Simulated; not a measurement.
# Angle-resolved view of the (100) face of CsCl-type SnSb (slab Sn2Sb3)

How far below the vacuum do the levels of the (100) face of CsCl-type SnSb (slab Sn2Sb3) lie, and where along the normal do they sit?

Method: DFT, PBEsol, plane-wave PAW, default files, scalar-relativistic, in the first sound run; inputs show where later runs differ.

This is a report of a sequence of runs, with most program output left out.

**1. The starting structure**

The cell holds 5 atoms: 3 Sb and 2 Sn. Its edges and angles: a = 3.502 Å, b = 3.502 Å, c = 21.004 Å, α = 90.0°, β = 90.0°, γ = 90.0°. It derives from SnSb. How the cell was made: not stoichiometric; both faces alike. Regions: L1, 1 atom (1 Sb); L2, 1 atom (1 Sn); L3, 1 atom (1 Sb); rest, 2 atoms (1 Sn and 1 Sb). Vacuum lies along c.

**2. Relaxation**

The cut or typed positions aren't at rest, and spectra shift with geometry, so the relaxation comes first. 1 atoms are held to stand for the bulk.

File input.yaml:

```yaml
crystal:
  lattice:
    - [3.502, 0.0, 0.0]
    - [0.0, 3.502, 0.0]
    - [0.0, 0.0, 21.004]
  atoms:
    - { symbol: Sb, position: [1.0, 1.0, 0.666730147] }
    - { symbol: Sn, position: [0.5, 0.5, 0.583365073] }
    - { symbol: Sb, position: [1.0, 1.0, 0.5] }
    - { symbol: Sn, position: [0.5, 0.5, 0.416634927] }
    - { symbol: Sb, position: [1.0, 1.0, 0.333269853] }
kpoints:
  mp_grid: { grid: [8, 8, 1] }
scf:
  occupations: { method: fermi_dirac, width: 0.05 }
  n_extra_bands: 8
hamiltonian:
  xc: pbesol
  pseudopotentials: { kind: paw }
output:
  forces: true
  write_potential: true
  volumetric_format: []
relax:
  f_tol: 0.03
  max_steps: 45
  constraints: [{ sites: [2] }]
```

Launch:

```console
$ dft run input.yaml --threads 4 --pin off --max-ram 8192MiB --backend cpu --events-out ev --progress --plain --runs-dir out
```

Elapsed: 10 s, on 4 threads of AMD EPYC 7B13 (Zen 3), shared host; peak memory 0.77 GiB; 38 s of CPU time.

Step by step:

| step | energy less that of the first step (eV) | largest force component (eV/Å) |
| --- | --- | --- |
| 1 | 0.0000 | 0.8046 |
| 2 | -0.3223 | 0.5310 |
| 3 | -0.4746 | 0.1931 |
| 4 | -0.5114 | 0.1107 |
| 5 | -0.5516 | 0.0945 |
| 6 | -0.5537 | 0.0299 |
| 7 | -0.5537 | 0.0297 |

Forces are held to the 16 operations that the run works with; a distortion that breaks them can't arise in this run.

The atoms that moved most (Å):

| atom | dx | dy | dz | length |
| --- | --- | --- | --- | --- |
| Sb5 | 0.000 | 0.000 | -0.696 | 0.696 |
| Sb1 | 0.000 | 0.000 | 0.696 | 0.696 |
| Sn4 | 0.000 | 0.000 | -0.535 | 0.535 |
| Sn2 | 0.000 | 0.000 | 0.535 | 0.535 |

The relaxed structure:

```xyz
5
Lattice="3.5020 0.0000 0.0000 0.0000 3.5020 0.0000 0.0000 0.0000 21.0040" Properties=species:S:1:pos:R:3
Sb    3.5020    3.5020   14.7002
Sn    1.7510    1.7510   12.7883
Sb    3.5020    3.5020   10.5020
Sn    1.7510    1.7510    8.2157
Sb    3.5020    3.5020    6.3038
```

This step gave:

* free energy: -31122.4836 eV
* energy at zero smearing: -31122.4717 eV
* smearing term TS: 0.02373 eV
* Fermi energy: 3.577 eV
* symmetry operations: 16
* work function, upper face: 4.632 eV
* work function, lower face: 4.632 eV

The relaxation ends 111 meV an atom lower, with a largest force component of 0.030 eV/Å on the free atoms.

**3. Bands by layer**

The main run: bands along the zone's path, each state's share in the top and middle regions, the DOS and the planar potential.

File input.yaml:

```yaml
crystal:
  lattice:
    - [3.502, 0.0, 0.0]
    - [0.0, 3.502, 0.0]
    - [0.0, 0.0, 21.004]
  atoms:
    - { symbol: Sb, position: [1.0, 1.0, 0.6998776601] }
    - { symbol: Sn, position: [0.5, 0.5, 0.6088502194] }
    - { symbol: Sb, position: [1.0, 1.0, 0.5] }
    - { symbol: Sn, position: [0.5, 0.5, 0.3911497806] }
    - { symbol: Sb, position: [1.0, 1.0, 0.3001223399] }
kpoints:
  mp_grid: { grid: [10, 10, 1] }
scf:
  occupations: { method: fermi_dirac, width: 0.05 }
  n_extra_bands: 9
hamiltonian:
  xc: pbesol
  pseudopotentials: { kind: paw }
output:
  forces: true
  write_potential: true
  volumetric_format: []
  efg: { contact_densities: true }
  dos:
    projected: true
    de: 0.05
    e_range: [-30, 12]
    method: { smearing: { sigma: 0.15, scheme: gaussian } }
  eigenstates:
    kpoints:
      - [0.5, 0.5, 0.0]
      - [0.475, 0.475, 0.0]
      - [0.45, 0.45, 0.0]
      - [0.425, 0.425, 0.0]
      - [0.4, 0.4, 0.0]
      - [0.375, 0.375, 0.0]
      # [... 40 more points ...]
      - [0.5, 0.42857143, 0.0]
      - [0.5, 0.46428571, 0.0]
    e_range: [-8.0, 4.0]
    unfold:
      supercell_matrix: [[1, 0, 0], [0, 1, 0], [0, 0, 1]]
      layers:
        axis: 3
        edges: [0.109682, 0.418362, 0.418462, 0.581538, 0.581638, 0.890317]
```

Elapsed: 8.7 s, on 4 threads; peak memory 0.89 GiB; 32 s of CPU time.

This step gave:

```yaml
free_energy: -31122.4410 eV
energy_at_zero_smearing: -31122.4234 eV
smearing_term_ts: 0.03516 eV
fermi_energy: 3.580 eV
zero_of_energy: Fermi level
share_of_occupied_states_in_no_projected_shell: 0.0034 of the occupied states in the window
dos_at_the_fermi_level: 4.193 states/eV/cell
work_function_upper_face: 4.637 eV
work_function_lower_face: 4.637 eV
```

A(k,E), total over k along the path and E. Zero: Fermi level.

Ten even steps from '_' (0.06 eV⁻¹) to '@' (4.30 eV⁻¹), each cell a mean:
```
####----::..--::--::::##++**------==--______--++--::==****##
**==::==::------++==**--++++==**==::________..==----++++****
====##==--::::::..----**##++******--__________--==::--**++==
##%%%%++::::::..::::**@@####==----::::________::##**::::++##
%%%%::..--==....::==**--..----____::..::::------**++----%%%%
--::--..--....----++==::--::--..__::::++--......::**++++::--
--....--====++==****--::..::::--____::..::------::--==....--
..--..--**++==%%##==::______----::::..__________::::++==--..
__..--##====++##**::________..--==::::____________::::==..__
----####--++####==--::......::==::..__::....::----====::----
++**%%++##%%**::......::::::..::==--..==++----====++**====++
..====--====..__________________--==--..::----::..::**@@==..
++**==----..____________________..--::____....::----==##%%++
##++----..________________________::--::------::::--....**##
**--..______________________________::++::....::--..____::**
::..__________________________________..::--::..__________::
**--..__________________________________________________--**
..==++----------------::::::----::____________________::==..
__..::==++==..________......____..::________________::==..__
__________..--::__________________::--____________::==::____
--::__________..--::..______..::----====______..--==::..::--
####--____________..::------::..______--==----====....==####
```
Columns: k along the path (Å⁻¹) from 0 to 3.06; rows upwards: E (eV) from -7.7 to 1.82.

A(k,E), top over k along the path and E. Zero: Fermi level.

Ten even steps from '0' (0.02 eV⁻¹) to '9' (1.49 eV⁻¹), each cell a mean:
```
773321322116453345200035423667
542323334342655642000015334565
435432221227966552000003523554
888522211279783232200002762248
982134112573143001122233653399
224131124752324101243111166632
211444547732122300112333234112
121475598410003322100000224321
013744675200001452200000122310
227634763321112421021233444122
457468620012221243146444456534
144354100000000034422332126941
675431000000000013200111333696
853200000000000002322332121168
531000000000000000242112200025
210000000000000000002221000012
641000000000000000000000000036
146433333333333320000000000341
012454100001111122000000002410
000001320000000002300000034200
320000013210001233441001442123
773000000123332100034344411477
```
Columns: k along the path (Å⁻¹) from 0 to 3.06; rows upwards: E (eV) from -7.7 to 1.82.

A(k,E), middle over k along the path and E. Zero: Fermi level.

Values in eV⁻¹, 12 rows by 16 columns, each cell a mean:
```
0.77 0.56 0.37 0.47 0.70 0.82 0.80 0.61 0.45 0.43 0.10 0.13 0.54 0.41 0.77 0.77
0.68 1.09 0.33 0.43 0.41 0.59 0.77 0.86 0.87 0.36 0.06 0.06 0.39 0.57 0.79 0.70
0.96 0.28 0.50 0.31 0.46 0.51 0.38 0.35 0.18 0.31 0.43 0.41 0.51 0.70 0.41 0.91
0.46 0.17 0.46 0.66 0.51 0.50 0.27 0.32 0.19 0.27 0.33 0.36 0.36 0.54 0.39 0.48
0.30 0.61 0.70 0.59 0.82 0.23 0.06 0.18 0.43 0.29 0.12 0.06 0.09 0.34 0.67 0.31
1.01 1.29 0.98 0.98 0.47 0.37 0.36 0.37 0.57 0.22 0.31 0.21 0.31 0.51 0.53 0.96
0.34 0.41 0.49 0.20 0.05 0.04 0.05 0.04 0.17 0.54 0.16 0.29 0.29 0.46 1.13 0.35
0.76 0.43 0.15 0.04 0.02 0.02 0.02 0.02 0.03 0.32 0.63 0.45 0.51 0.55 0.25 0.80
0.34 0.09 0.05 0.04 0.03 0.03 0.02 0.02 0.03 0.05 0.32 0.53 0.39 0.08 0.05 0.32
0.38 0.45 0.38 0.31 0.26 0.23 0.21 0.22 0.24 0.10 0.04 0.05 0.04 0.04 0.18 0.38
0.10 0.14 0.22 0.29 0.15 0.06 0.06 0.06 0.10 0.36 0.09 0.03 0.04 0.16 0.36 0.11
0.71 0.26 0.02 0.05 0.23 0.32 0.31 0.32 0.29 0.21 0.37 0.15 0.29 0.38 0.33 0.72
```
Columns: k along the path (Å⁻¹) from 0 to 3.06; rows upwards: E (eV) from -7.7 to 1.82.

Peaks of A(k,E) at the labelled points: for each region the eleven nearest the zero at most, each over 6 % of that point's highest, and the highest may be left out; weight and spread sum the levels within three half widths or 0.3 eV, so near peaks share levels. Peaks of the spectral function, the first 40 of 74 rows:

| point | weight on | E (eV) | A (1/eV) | weight near the peak | rms spread of levels (eV) |
| --- | --- | --- | --- | --- | --- |
| M | total | -7.4 | 3.902 | 3 | 0.16 |
| M | total | -5.36 | 3.071 | 2 | 0.108 |
| M | total | -5.2 | 3.114 | 2 | 0.108 |
| M | total | -4.36 | 4.738 | 2 | 0 |
| M | total | -3.84 | 4.702 | 2 | 0 |
| M | total | -2.56 | 4.414 | 2 | 0 |
| M | total | -1.08 | 2.4 | 1 | 0 |
| M | total | -0.32 | 2.92 | 2 | 0.225 |
| M | total | 0.14 | 6.729 | 3 | 0.014 |
| M | total | 1.02 | 3.703 | 2 | 0.082 |
| M | total | 1.7 | 4.524 | 2 | 0 |
| M | top | -7.4 | 1.558 | 1.012 | 0.133 |
| M | top | -5.2 | 1.188 | 0.755 | 0.108 |
| M | top | -4.36 | 1.493 | 0.604 | 0 |
| M | top | -3.84 | 2.121 | 0.934 | 0 |
| M | top | -2.56 | 1.122 | 0.499 | 0 |
| M | top | -1.08 | 0.617 | 0.247 | 0 |
| M | top | -0.3 | 0.838 | 1.491 | 0.175 |
| M | top | 0.14 | 2.733 | 1.244 | 0.014 |
| M | top | 1.04 | 1.206 | 0.635 | 0.081 |
| M | top | 1.7 | 1.739 | 0.776 | 0 |
| M | middle | -7.66 | 1.442 | 0.977 | 0.185 |
| M | middle | -7.3 | 0.931 | 0.977 | 0.185 |
| M | middle | -5.36 | 0.804 | 0.489 | 0.107 |
| M | middle | -4.36 | 1.75 | 0.791 | 0 |
| M | middle | -3.86 | 0.46 | 0.132 | 0 |
| M | middle | -2.56 | 2.17 | 1.002 | 0 |
| M | middle | -1.08 | 1.164 | 0.505 | 0 |
| M | middle | -0.32 | 1.245 | 0.53 | 0.094 |
| M | middle | 0.14 | 1.26 | 0.511 | 0.006 |
| M | middle | 0.98 | 1.302 | 0.73 | 0.081 |
| M | middle | 1.7 | 1.044 | 0.448 | 0 |
| Γ | total | -7.58 | 2.138 | 1 | 0 |
| Γ | total | -5.9 | 2.153 | 1 | 0 |
| Γ | total | -2.6 | 2.163 | 1 | 0 |
| Γ | total | -0.58 | 2.304 | 1 | 0 |
| Γ | total | 0.42 | 4.746 | 2 | 0 |
| Γ | total | 0.92 | 4.983 | 3 | 0.188 |
| Γ | total | 1.3 | 3.009 | 3 | 0.188 |
| Γ | top | -7.58 | 0.709 | 0.331 | 0 |

The DOS has structure finer than the step of the table below, so its rows give means over 2 eV, whole bins alone (the curve runs from -30.0 to 4.53 eV). Peaks (eV: height): total -28.9: 98.6, -21.4: 70.3; Sb 5p -1.4: 3.01, -0.1: 3.26, 1.0: 3.04, 2.2: 2.42; Sb 5s -10.0: 1.27, -9.6: 1.59, -9.1: 1.74, -8.7: 1.83; Sn 5p 2.3: 1.95, 2.9: 1.60, 3.3: 1.67, 3.7: 1.91; Sn 5s -7.1: 1.27, -6.3: 1.17, -5.9: 1.36, -0.4: 0.420.

DOS against E, zero at the Fermi level; means over each step; values in states/eV/cell:

| E (eV) | total | Sb 5p | Sb 5s | Sn 5p | Sn 5s | Sn 4d | Sb 4d |
| --- | --- | --- | --- | --- | --- | --- | --- |
| -28 | 12.7 | 0.00133 | 1.7e-4 | 0.00430 | 9.6e-4 | 5.6e-4 | 12.7 |
| -26 | 0 | 0 | 0 | 0 | 0 | 0 | 0 |
| -24 | 0 | 0 | 0 | 0 | 0 | 0 | 0 |
| -22 | 9.98 | 0.00943 | 0.00308 | 0.00277 | 5.2e-4 | 9.96 | 6.7e-4 |
| -20 | 0.0207 | 1.5e-5 | 3.3e-6 | 5.7e-6 | 0 | 0.0207 | 0 |
| -18 | 0 | 0 | 0 | 0 | 0 | 0 | 0 |
| -16 | 0 | 0 | 0 | 0 | 0 | 0 | 0 |
| -14 | 0 | 0 | 0 | 0 | 0 | 0 | 0 |
| -12 | 0.348 | 0.0332 | 0.175 | 0.0384 | 0.101 | 0 | 0 |
| -10 | 1.69 | 0.154 | 1.01 | 0.336 | 0.182 | 0.00162 | 4.3e-4 |
| -8 | 1.63 | 0.227 | 0.922 | 0.113 | 0.359 | 0.00264 | 5.8e-4 |
| -6 | 1.34 | 0.201 | 0.342 | 0.0645 | 0.719 | 7.8e-4 | 8.0e-4 |
| -4 | 1.67 | 0.937 | 0.0832 | 0.594 | 0.0427 | 0.00163 | 9.9e-4 |
| -2 | 3.13 | 1.91 | 0.198 | 0.753 | 0.222 | 0.00373 | 0.00141 |
| 0 | 3.16 | 2.15 | 0.0802 | 0.622 | 0.214 | 0.00318 | 0.00126 |
| 2 | 3.35 | 1.77 | 0.0675 | 1.21 | 0.0953 | 0.00180 | 0.00144 |

Simulated valence spectra by photon energy, shown to 13 eV, since a deeper line would dwarf them at some energies; the 100 % can be that line's tail at the edge; this run's widths, added to any smearing of the DOS itself: Gaussian 0.45 eV, Lorentzian 0.2 eV plus 0.03 an eV of depth. The intensity by binding energy, zero at the Fermi level; values in % of the maximum within 13 eV:

| binding energy (eV) | 21.2 eV | 40.8 eV | 1486.7 eV | 2984.3 eV | 8047.8 eV |
| --- | --- | --- | --- | --- | --- |
| -1.0 | 3.31 | 4.58 | 5.96 | 4.88 | 3.84 |
| -0.5 | 9.31 | 10.6 | 11.7 | 10.6 | 9.15 |
| 0.0 | 63.9 | 64.5 | 62.7 | 61.9 | 57.0 |
| 0.5 | 96.2 | 97.0 | 93.3 | 92.7 | 86.0 |
| 1.0 | 82.6 | 86.7 | 83.0 | 82.6 | 77.8 |
| 1.5 | 92.3 | 96.1 | 90.6 | 89.8 | 83.4 |
| 2.0 | 73.6 | 76.3 | 76.4 | 75.8 | 71.4 |
| 2.5 | 91.8 | 93.3 | 97.7 | 97.7 | 93.3 |
| 3.0 | 84.0 | 84.2 | 87.9 | 87.3 | 82.1 |
| 3.5 | 66.9 | 64.3 | 69.5 | 68.4 | 62.7 |
| 4.0 | 52.8 | 49.8 | 55.3 | 53.9 | 48.8 |
| 4.5 | 28.6 | 28.0 | 33.4 | 32.0 | 29.1 |
| 5.0 | 10.6 | 13.7 | 20.6 | 19.6 | 19.7 |
| 5.5 | 8.08 | 17.4 | 34.4 | 35.7 | 42.3 |
| 6.0 | 12.9 | 31.1 | 66.3 | 71.4 | 88.6 |
| 6.5 | 14.0 | 32.6 | 68.4 | 73.4 | 90.4 |
| 7.0 | 17.5 | 37.9 | 76.1 | 81.4 | 99.4 |
| 7.5 | 14.6 | 33.8 | 67.8 | 72.1 | 87.9 |
| 8.0 | 9.77 | 28.9 | 60.2 | 63.7 | 78.3 |
| 8.5 | 9.58 | 31.8 | 67.7 | 71.9 | 89.2 |
| 9.0 | 12.1 | 36.3 | 76.0 | 80.8 | 99.7 |
| 9.5 | 14.2 | 37.0 | 75.4 | 79.6 | 96.9 |
| 10.0 | 13.7 | 33.7 | 67.6 | 70.6 | 84.7 |
| 10.5 | 10.9 | 28.5 | 56.0 | 57.4 | 67.8 |
| 11.0 | 6.77 | 23.6 | 46.2 | 46.3 | 53.7 |
| 11.5 | - | 18.2 | 36.0 | 34.6 | 38.9 |
| 12.0 | - | 12.4 | 23.4 | 20.1 | 20.1 |
| 12.5 | - | 10.0 | 17.0 | 12.3 | 9.41 |

Maxima picked by a test of local sharpness, so broad peaks and shoulders can be missing; peaks within 0.45 eV of a curve's cut are left out. Valence peaks, by row:

| photon energy (eV) | binding energy (eV) | height (% of the maximum within 13 eV) | main shell | its share (%) |
| --- | --- | --- | --- | --- |
| 21.2 | 9.65 | 14.37 | Sn 5p | 53.16 |
| 21.2 | 7.1 | 17.78 | Sb 5p | 80.13 |
| 21.2 | 2.65 | 94.54 | Sb 5p | 77.16 |
| 21.2 | 1.35 | 96.01 | Sb 5p | 85.1 |
| 21.2 | 0.35 | 100 | Sb 5p | 87.49 |
| 40.8 | 21.35 | 2816 | Sn 4d | 99.97 |
| 40.8 | 9.35 | 37.29 | Sb 5s | 54.43 |
| 40.8 | 7.1 | 38.21 | Sb 5p | 34.08 |
| 40.8 | 2.65 | 96.22 | Sb 5p | 75.03 |
| 40.8 | 1.35 | 99.64 | Sb 5p | 82.62 |
| 40.8 | 0.35 | 100 | Sb 5p | 84.62 |
| 1487 | 28.85 | 3961 | Sb 4d | 99.74 |
| 1487 | 21.35 | 2652 | Sn 4d | 99.11 |
| 1487 | 9.2 | 76.66 | Sb 5s | 70.01 |
| 1487 | 7.05 | 76.5 | Sn 5s | 42.08 |
| 1487 | 6.2 | 68.85 | Sn 5s | 46.77 |
| 1487 | 2.65 | 100 | Sb 5p | 55.67 |
| 1487 | 1.35 | 95.07 | Sb 5p | 65.17 |
| 1487 | 0.35 | 97.07 | Sb 5p | 69.31 |
| 2984 | 28.85 | 2199 | Sb 4d | 99.73 |
| 2984 | 21.35 | 1463 | Sn 4d | 99.07 |
| 2984 | 9.15 | 81.3 | Sb 5s | 75.77 |
| 2984 | 7.05 | 81.82 | Sn 5s | 45.4 |
| 2984 | 6.2 | 74.19 | Sn 5s | 50.08 |
| 2984 | 2.65 | 100 | Sb 5p | 54.97 |
| 2984 | 1.35 | 94.53 | Sb 5p | 64.65 |
| 2984 | 0.35 | 96.59 | Sb 5p | 68.89 |
| 8048 | 28.85 | 732.1 | Sb 4d | 99.7 |
| 8048 | 21.35 | 478.6 | Sn 4d | 98.92 |
| 8048 | 9.1 | 100 | Sb 5s | 83.42 |
| 8048 | 7.05 | 99.89 | Sn 5s | 50.14 |
| 8048 | 6.2 | 91.93 | Sn 5s | 54.49 |
| 8048 | 2.6 | 95.32 | Sb 5p | 49.42 |
| 8048 | 1.3 | 88.48 | Sb 5p | 59.07 |
| 8048 | 0.35 | 89.57 | Sb 5p | 63.74 |

The planar mean, electrostatic potential oscillates, so the rows of the table below give means over windows of 1.17 Å about each position, cut where the curve ends. Its maxima inside the range that stand out by 2 % of the span (Å: eV): 7.3: -3.56, 8.2: -1.37, 9.3: -0.377, 11.7: -0.377, 12.8: -1.37, 13.7: -3.56. Its minima: 6.4: -6.93, 7.6: -4.00, 8.8: -3.20, 10.5: -6.89, 12.3: -3.20, 13.4: -4.00, 14.6: -6.93.

From the Fermi level. Planar mean, electrostatic potential against z; means over each step:

| z (Å) | planar mean, electrostatic potential (eV) |
| --- | --- |
| 0.58 | 4.64 |
| 1.75 | 4.64 |
| 2.92 | 4.63 |
| 4.09 | 4.42 |
| 5.26 | 0.452 |
| 6.43 | -6.16 |
| 7.60 | -3.28 |
| 8.77 | -2.00 |
| 9.95 | -4.16 |
| 11.11 | -3.86 |
| 12.29 | -2.04 |
| 13.45 | -3.44 |
| 14.62 | -6.15 |
| 15.79 | 0.861 |
| 16.96 | 4.44 |
| 18.13 | 4.63 |
| 19.30 | 4.64 |
| 20.48 | 4.64 |

The broadened DOS, unweighted empty DOS by E, zero at the Fermi level; read off at these points:

| E (eV) | broadened DOS, unweighted empty DOS (states/eV/cell) |
| --- | --- |
| -0.93 | 3.2e-5 |
| -0.72 | 0.00140 |
| -0.62 | 0.00679 |
| -0.42 | 0.0865 |
| -0.23 | 0.503 |
| -0.12 | 0.918 |
| -0.03 | 1.42 |
| 0.07 | 1.88 |
| 0.28 | 2.38 |
| 0.47 | 2.54 |
| 0.57 | 2.68 |
| 0.78 | 3.22 |
| 0.97 | 3.70 |
| 1.07 | 3.71 |
| 1.27 | 3.26 |
| 1.48 | 2.77 |
| 1.57 | 2.68 |
| 1.77 | 2.91 |
| 1.98 | 3.48 |
| 2.08 | 3.75 |
| 2.27 | 3.93 |
| 2.48 | 3.54 |
| 2.58 | 3.33 |
| 2.77 | 3.22 |
| 2.98 | 3.25 |
| 3.17 | 3.21 |
| 3.27 | 3.21 |
| 3.48 | 3.24 |
| 3.67 | 3.21 |
| 3.77 | 3.14 |
| 3.98 | 2.95 |

The spectra weight each projected shell by its atomic cross section (Dirac–Hartree–Slater) and angular factor, for unpolarised light with the analyser at 60° from the beam. Broadening, on top of any smearing of the DOS itself: a Gaussian of 0.45 eV and a Lorentzian of 0.2 eV plus 0.03 times the binding energy (full widths), Fermi edge at 20 K. Each atom is damped by exp[−depth/(λ cos θ)], θ = 60° from the normal, λ from the universal curve. Curves are cut 10 eV under the photon energy, above any shell that the free atom's threshold puts out of reach, or at the lower edge of the window: 11.2 eV at 21.2 eV, 27.8 eV at 40.8 eV, 30 eV at 1486.7 eV, 30 eV at 2984.3 eV and 30 eV at 8047.8 eV. Dipole terms alone, which is rough above 3 keV; no background, satellites or final-state effects.

How the area divides among the shells (%):

| shell | 21.2 eV | 40.8 eV | 1486.7 eV | 2984.3 eV | 8047.8 eV |
| --- | --- | --- | --- | --- | --- |
| Sb 5s | 0.6 | 2.0 | 2.2 | 4.2 | 13.4 |
| Sb 5p | 78.0 | 7.1 | 2.5 | 4.1 | 8.4 |
| Sb 4d | 0.0 | 0.0 | 56.9 | 53.8 | 42.1 |
| Sn 5s | 0.2 | 0.7 | 1.1 | 2.2 | 7.1 |
| Sn 5p | 21.2 | 1.4 | 0.8 | 1.4 | 2.8 |
| Sn 4d | 0.0 | 88.8 | 36.5 | 34.2 | 26.3 |

(Part 1 of 2 ends here.)

[Logs are printed without paths, hosts, clocks, repeated set-up lines and the standing remarks that a program may print on its own settings, such as how far it seeks lower states.]

[Hosts, paths, dates, database ids (printed as entryN), source tags and the programs' standing remarks are cut or masked in the printed files.]

[Maps of the electrostatic potential energy from the program leave out the sawtooth potential of an applied field or a dipole correction, so their vacuum need not be flat; work functions include it.]
